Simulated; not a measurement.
System: CuF2, space group P2_1/c.

Symmetry: P2_1/c, No. 14, monoclinic system. Conventional cell: a = 3.320 Å, b = 4.540 Å, c = 5.343 Å, α = 90.00°, β = 121.44°, γ = 90.00°. Nearest to Cu lie 6 F at 1.91 to 2.31 Å. Nearest to F lie 3 Cu at 1.91 to 2.31 Å. Farther neighbours and most contacts between anions are not listed.

```yaml
crystal:
  lattice:
    - [6.64000, 0.00000, 0.00000]
    - [3.32000, 4.54000, 0.00000]
    - [0.53313, 0.00000, 4.55893]
  atoms:
    - { symbol: Cu, position: [0.00000, 0.00000, 0.00000] }
    - { symbol: Cu, position: [0.50000, 0.00000, 0.00000] }
    - { symbol: Cu, position: [0.50000, 0.50000, 0.50000] }
    - { symbol: Cu, position: [0.00000, 0.50000, 0.50000] }
    - { symbol: F, position: [0.82800, 0.30000, 0.30000] }
    - { symbol: F, position: [0.32800, 0.30000, 0.30000] }
    - { symbol: F, position: [0.87200, 0.80000, 0.20000] }
    - { symbol: F, position: [0.37200, 0.80000, 0.20000] }
    - { symbol: F, position: [0.67200, 0.70000, 0.70000] }
    - { symbol: F, position: [0.17200, 0.70000, 0.70000] }
    - { symbol: F, position: [0.62800, 0.20000, 0.80000] }
    - { symbol: F, position: [0.12800, 0.20000, 0.80000] }
```

Computed with an electronic-structure code: PBE with U = 6 eV on Cu d; plane-wave spin-polarised DFT, collinear, default PAW files, self-consistent single point. Settings: cutoff 420 eV, 4×5×5 k-mesh, Fermi-Dirac occupations, smearing width 0.02 eV, search for lower states off, initial order antiferro q=(1/2,1/2,1/2) +-+-, supercell matrix ([2, 0, 0], [1, 1, 0], [1, 0, 1]), start orbitals matrices of the lowest run so far, starting moments 1 -1 1 -1 0 0 0 0 0 0 0 0 μB. Functional: PBE with U = 6 eV on Cu d. The cell is a database entry; whether it is the phase that this substance takes at low temperature was not checked, so the results belong to this structure alone. The program's own search for lower states was off in the run that this rests on.

**Question.** Predict the site moment.

Opposed moments of equal size cancel, so the cell has no net moment. Of the site moment by atom, the largest in size is 0.787 μB, on Cu1.

Site moment by atom:

| atom | site moment (μB) |
| --- | --- |
| Cu1 | 0.787 |
| Cu2 | -0.787 |
| Cu3 | 0.785 |
| Cu4 | -0.785 |
| F5 | 0.083 |
| F6 | -0.083 |
| F7 | 0.003 |
| F8 | -0.003 |
| F9 | -0.083 |
| F10 | 0.083 |
| F11 | -0.003 |
| F12 | 0.003 |

Run time: 19 s on 4 threads of Intel Xeon Platinum 8488C (Sapphire Rapids), shared host (SCF, PBE+U, spin-polarised, CuF2, 12 atoms, k-mesh 4×5×5, cutoff 420 eV).

[Logs and program files are shortened in this print: banners, set-up blocks, solver, clock and traceback lines can be left out without a mark of their own.]

[Logs are printed without paths, hosts, clocks, repeated set-up lines and the standing remarks that a program may print on its own settings, such as how far it seeks lower states.]

[Hosts, paths, dates, database ids (printed as entryN), source tags and the programs' standing remarks are cut or masked in the printed files.]

[Where a cell is said to come from a database of computed structures, the database is the Materials Project.]
